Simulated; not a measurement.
# V_C-H (+1) in a 128-atom cell of C (Fd-3m), part 2 of 2

Wanted: the geometry of V_C-H at charge +1 in C (Fd-3m), and the states that it brings. We take a cell of 128 host atoms with 1 C taken out and 1 H put in.

Plane-wave PAW DFT, PBEsol; relaxation and single points of a defect supercell at fixed charge in a uniform background.

So far. Step 2 (Relaxing the atoms, PBEsol): Neighbours of the added atoms: H128: C54 1.13, C85 1.88, C78 1.97 Å.

**3. Single point on the relaxed structure**

Level of this step: plane-wave PAW DFT, PBEsol; single point of a charged defect supercell on the structure relaxed with PBEsol; PAW set soft_1.

Defect states can disperse in a cell of this size, so the energy is taken again at a 2×2×2 shifted mesh, on the relaxed structure. This run also reports how far each state near the gap is spread, and the spin density at the nuclei.

The sampling is now a 2×2×2 shifted mesh.

Contents of qp1_M2.point/input.yaml:

```yaml
crystal:
  checkpoint: "../qp1_M2.relax.run"
  host: checkpoint
total_charge: 1
basis:
  ecutwfc: 420
  xc_grid: 2
hamiltonian:
  xc: pbesol
  pseudopotentials: { kind: paw, paw: { folder: soft_1 }, xc_functional: pbe }
kpoints:
  mp_grid: { grid: [2, 2, 2], shift: [0.5, 0.5, 0.5] }
magnetization:
  spin_polarized: true
  initial_magnetization: 2
  spin_locking: { lock_magnetization: hard }
scf:
  occupations: { method: fermi_dirac, width: 0.01 }
  max_iter: 80
output:
  forces: true
  eigenvalues: true
  charged_corrections:
    epsilon: 5.87
    static_epsilon: 5.87
    defect_position: [0.5, 0.5, 0.5]
  eigenstates: { localisation: true }
  populations: true
  efg: {}
checkpoint:
  read: "../qp1_M2.relax.run"
  write: "../qp1_M2.point.run"
  compress: false
  write_wavefunctions: false
  write_every: 100000
```

Started as:

```sh
$ dft run input.yaml --threads 4 --pin off --max-ram 15073MiB --backend cpu --events-out ev --progress --plain --runs-dir out
```

Numbers of over 12 decimals in the logs are rounded to 6 here.

The program printed:

```text
[...]
crystal.checkpoint: the structure is that of <dir>, a `relax` run, at its step 9: its result, under pbesol at a charge of 1 e; 128 atoms read, 0 with a starting moment; crystal.structure_sha256 for this input is
[...]
Crystal: 128 atoms, lattice volume = 718.100 Å³
Basis set: ecut = 420 eV, 14163 PW (Γ), exchange–correlation on 144×144×144 points (8 copies of the dense FFT grid, shifted against one another)
Bands: 383, of which v1, the nominal top of the filled ones, is band 254 counted from 1 (253 counted from 0)
Symmetry: 1 space group operations
[...]
k-points: 4 of 8 (time reversal used)
[...]
Stability of the state it starts from, as read at its close in the collinear treatment: not read negative (Ritz values of 1 − χ₀K, real part plus size of imaginary part, from 0.77 to 1.2, by its mixing steps under no symmetry); [...]
Starting moments: Σ|m| = 2 μB on 128 of 128 sites; this step starts from the density that it was given
[...]
iter 1 solved again at ethr=3.59e-5 eV; its pass at ethr=3.10e-3 eV (dr2=1.82e-1 eV) is discarded
[...]
SCF iter  10: F=-31350.564243 eV  HF=-31350.564243 eV  |F-HF|=6.37e-10  |Δ(HF+E_count)|=   4.14e-9  Δρ=2.84e-7 (↑2.84e-7 ↓1.76e-7)  dr2=1.18e-9  dr2_m=1.10e-10  M=2.000 μB ∫|m|=2.167 μB  ethr=1.69e-12  ⟨swp⟩=3.0  Hψ=5347  notcnv=0
SCF 1 converged in 10 iterations: F = -31350.564243 eV  dr2 = 1.18e-9
[...]
SCF converged after 10 iterations
[...]
Magnetization: 2.0000 μB (255.0000 up, 253.0000 down)
Absolute magnetization: 2.1708 μB (∫|ρ↑−ρ↓|, with the PAW one-centre terms)
[...]
Per-site moments (μB) at R_I (Å): [(8.657806797710375e-5, 0.634330), (0.001159, 0.634414), (7.76742717862755e-5, 0.634050), [... 125 left out ...]
Free energy (F): -31350.564243 eV
[...]
Internal energy: -31350.564114 eV  (E = F + TS)
E sigma→0 (E₀):  -31350.564179 eV
Entropy (-TS):   -0.000128 eV (-0.001 meV/atom)
Fermi energy:    13.697242 (↑ 13.994758, ↓ 13.224566) eV
[...]
--- Forces (eV/Å), atoms counted from 1 ---
  atom   1  C      0.02874513     0.02550124     0.02444868
  atom   2  C     -0.02828287    -0.01970019    -0.02039241
  [... 51 atoms left out ...]
  atom  54  C      0.07131647     0.13419102     0.12958518
  [... 22 atoms left out ...]
  atom  77  C     -0.00283342    -0.15845935    -0.02437718
  atom  78  C      0.24467663     0.19233869    -0.02832939
  atom  79  C     -0.14388818     0.09266022    -0.14243039
  [... 3 atoms left out ...]
  atom  83  C     -0.00386956    -0.02645937    -0.15578366
  atom  84  C      0.24502029    -0.02754655     0.18914504
  atom  85  C      0.11429559     0.20145586     0.19939245
  [... 4 atoms left out ...]
  atom  90  C     -0.14476693    -0.14630115     0.09553986
  [... 17 atoms left out ...]
  atom 108  C     -0.06781511     0.04801768    -0.04761873
  [... 19 atoms left out ...]
  atom 128  H     -0.15854259    -0.00929481    -0.00757979
  max |Σ_I F_I| component: 1.03e-5 eV/Å
--- PAW observables at the nuclei: V_zz in 10²¹ V/m², potentials from the cell's mean, atoms counted from 1 ---
  [... 106 lines on atoms farther from the defect left out ...]
  atom  54  C  V_zz =    -0.468295   η = 0.0258   by run symmetry: allowed
            electrostatic potential = -419.711264 V   contact ρ = 860.437733 e/Å³   contact ρ_s (e/Å³): all electrons +0.368440, valence +0.501438
  [... 44 lines on atoms farther from the defect left out ...]
  atom  77  C  V_zz =    +0.612334   η = 0.0418   by run symmetry: allowed
[...]
atom  78  C  V_zz =    +2.480484   η = 0.0683   by run symmetry: allowed
[...]
atom  79  C  V_zz =    +0.730571   η = 0.3194   by run symmetry: allowed
[...]
atom  83  C  V_zz =    +0.614454   η = 0.0457   by run symmetry: allowed
[...]
atom  84  C  V_zz =    +2.489791   η = 0.0678   by run symmetry: allowed
[...]
atom  85  C  V_zz =    +1.331394   η = 0.0009   by run symmetry: allowed
[...]
atom  90  C  V_zz =    +0.732834   η = 0.3191   by run symmetry: allowed
[...]
atom 108  C  V_zz =    +0.587669   η = 0.1957   by run symmetry: allowed
[...]
atom 128  H  V_zz =    +1.965608   η = 0.0212   by run symmetry: allowed
[...]
--- Charged-cell corrections in eV (Makov–Payne, q = +1.000 e, ε = 5.870) ---
[...]
E_corr1          = +0.395605  (monopole, q²α_M/2εL)
[...]
--- Band table (eV; the first three rows and the last of 8) ---
[...]
[... further k-points left out ...]
--- Löwdin populations: 128 sites ---
  site symbol       q [e]    m [muB]
     0      C      3.9821    -0.0000
     1      C      3.9805     0.0019
  [... 51 atoms left out ...]
    53      C      4.1142     0.1559
  [... 22 atoms left out ...]
    76      C      3.9778    -0.0100
    77      C      3.9666     0.4054
    78      C      3.9782    -0.0123
  [... 3 atoms left out ...]
    82      C      3.9778    -0.0100
    83      C      3.9663     0.4040
    84      C      4.0076     0.5507
  [... 4 atoms left out ...]
    89      C      3.9782    -0.0123
  [... 17 atoms left out ...]
   107      C      3.9751    -0.0065
  [... 19 atoms left out ...]
   127      H      0.8190    -0.0056
  spilling = 0.003348 (of n_electrons = 508.000000)
```

Wall time 3.8 min (4 threads of Arm Neoverse V2, shared host); peak memory 5.5 GiB; 13 min of CPU time.

Reading the cycles: dr2 is the Hartree energy of the density residual (eV), the measure of convergence; HF is the Harris–Foulkes estimate of the energy, which meets the free energy F at convergence.

Under PBEsol at a 2×2×2 shifted mesh the largest force component on this structure is 0.25 eV/Å, so it isn't at rest in these settings.

States next to the filling edge at the first k-point, on the run's own zero (eigenstates.tsv). The participation number counts the atoms that a state is spread over, of 128; bands count from 0.

| spin | band | energy (eV) | occupation | participation | largest share on | share |
| --- | --- | --- | --- | --- | --- | --- |
| down | 247 | 11.832 | 1.00 | 100.4 | C65 | 0.02 |
| down | 248 | 12.056 | 1.00 | 112.8 | C34 | 0.02 |
| down | 249 | 12.071 | 1.00 | 112.4 | C4 | 0.01 |
| down | 250 | 12.520 | 1.00 | 110.4 | C85 | 0.02 |
| down | 251 | 12.926 | 1.00 | 97.7 | C84 | 0.03 |
| down | 252 | 12.993 | 1.00 | 109.9 | C84 | 0.02 |
| down | 253 | 13.922 | 0.00 | 20.5 | C84 | 0.10 |
| down | 254 | 14.833 | 0.00 | 6.6 | C85 | 0.36 |
| down | 255 | 15.008 | 0.00 | 7.6 | C78 | 0.25 |
| down | 256 | 17.975 | 0.00 | 119.1 | C106 | 0.01 |
| down | 257 | 17.994 | 0.00 | 118.9 | C126 | 0.01 |
| up | 249 | 12.046 | 1.00 | 109.1 | C4 | 0.02 |
| up | 250 | 12.461 | 1.00 | 96.7 | C85 | 0.04 |
| up | 251 | 12.737 | 1.00 | 62.6 | C78 | 0.06 |
| up | 252 | 12.916 | 1.00 | 94.5 | C84 | 0.03 |
| up | 253 | 13.423 | 1.00 | 35.9 | C85 | 0.12 |
| up | 254 | 13.894 | 1.00 | 11.1 | C85 | 0.25 |
| up | 255 | 14.279 | 0.00 | 9.8 | C84 | 0.22 |
| up | 256 | 17.959 | 0.00 | 118.8 | C126 | 0.01 |
| up | 257 | 17.976 | 0.00 | 120.7 | C95 | 0.01 |
| up | 258 | 17.985 | 0.00 | 121.3 | C126 | 0.01 |
| up | 259 | 18.038 | 0.00 | 121.1 | C94 | 0.01 |

Under PBEsol at the first k-point of a 2×2×2 shifted mesh, the highest filled state is spin up, spread over 11 of 128 atoms, and the lowest empty one, 0.03 eV above it, is spin down, spread over 20 of 128 atoms.

Valence electrons by atom (Löwdin), nearest atoms first, with the excess over far atoms of the same element, which can also hold differences between inequivalent host sites (the log counts sites from 0):

| atom | distance from the centre (Å) | electrons | excess |
| --- | --- | --- | --- |
| H128 | 0.51 | 0.819 | - |
| C54 | 1.64 | 4.114 | 0.133 |
| C85 | 1.70 | 4.008 | 0.027 |
| C78 | 1.71 | 3.967 | -0.014 |
| C84 | 1.72 | 3.966 | -0.015 |
| C79 | 2.48 | 3.978 | -0.003 |
| C90 | 2.48 | 3.978 | -0.003 |
| C77 | 2.50 | 3.978 | -0.003 |

The largest moments in the atoms' spheres: C85 0.23, C78 0.17, C84 0.17, C54 0.05, H128 0.02, C117 0.02 μB.

Contact couplings A = (2/3) μ0 ge μB gN μN ρs / (2S h), for each element's most abundant magnetic isotope:

```csv
atom,isotope,distance from the centre (Å),contact spin density (e/Å³),A (MHz)
C85,13C,1.70,0.699,58.2
C78,13C,1.71,0.413,34.4
C84,13C,1.72,0.411,34.2
C54,13C,1.64,0.368,30.7
H128,1H,0.51,0.0901,29.8
C93,13C,3.89,0.177,14.7
C87,13C,3.89,0.177,14.7
C117,13C,3.89,0.158,13.1
C72,13C,3.88,0.148,12.3
C89,13C,3.89,0.148,12.3
```

From the caveats of place-levels on the PBEsol run of this state at a 2×2×2 shifted mesh, each cut to its opening words:

- charge +1 (2 μB): it parts from the run at its places by a charge that spreads by about 1.6 Å along one vector (1.4 Å or more is wide), by its potential at epsilon 5.87, taken [...]
- charge +1 (2 μB): its moments are held at its close (magnetization.spin_locking), by a field of 0.241 eV a Bohr magneton, and its energy and levels are of the state that this [...]

**4. What came out**

```
charge                                                                 : +1
total moment                                                           : 2.00 μB, locked in the input
energy over the lowest state of this charge, uncorrected               : 0.57 eV
energy gained in the first finished relaxation of this state as set up : 7.92 eV, from the start as set up
largest displacement from the places given at the start                : 0.18 Å
atoms nearest to the centre                                            : H 0.51, C 1.64, C 1.70, C 1.71, C 1.72, C 2.48, C 2.48, C 2.50, C 2.51, C 2.51, C 2.51, C 2.51, C 2.51, C 2.51 Å
correction by place-levels, image charge and alignment (PBEsol)        : 0.17 eV
highest filled state at the first k-point                              : spin up, spread over 11 of 128 atoms
lowest empty state at the first k-point                                : 0.03 eV above it, spin down, spread over 20 of 128 atoms
```

In words: At charge +1 the cell relaxes by 7.92 eV from its start (a figure that depends in part on that start) in its first finished relaxation; after the last one (PBEsol) atoms stand up to 0.18 Å from the places given at the start; at the first k-point the highest filled state is spread over 11 of 128 atoms and the lowest empty one lies 0.03 eV above it. place-levels (PBEsol) holds charge +1 at 0 μB (lowest) and 2 μB (0.57 eV over the lowest), and puts (+1/0) at 0.53 eV above the valence top, with a gap of 4.02 eV. Another run of this charge, with another spin or start, lies 0.57 eV lower under PBEsol at a 2×2×2 shifted mesh, so this is not the ground state. The energy fell by 7.917 eV from the randomly displaced start; against the sites as typed, C84 ends farthest off, by 0.18 Å, once the mean shift is taken out. What this leaves open: PBEsol makes the gap too small and tends to spread out bound carriers; force components of up to 0.25 eV/Å remain in a run at the final settings.

[Logs are printed without paths, hosts, clocks, repeated set-up lines and the standing remarks that a program may print on its own settings, such as how far it seeks lower states.]

[Hosts, paths, dates, database ids (printed as entryN), source tags and the programs' standing remarks are cut or masked in the printed files.]

[A defect's name tells the site on which it was built; relaxed atoms can leave that site.]

[For some hosts the program warned that the k-mesh of the response run may be too coarse for force constants and the static dielectric constant; such warnings are not shown here.]
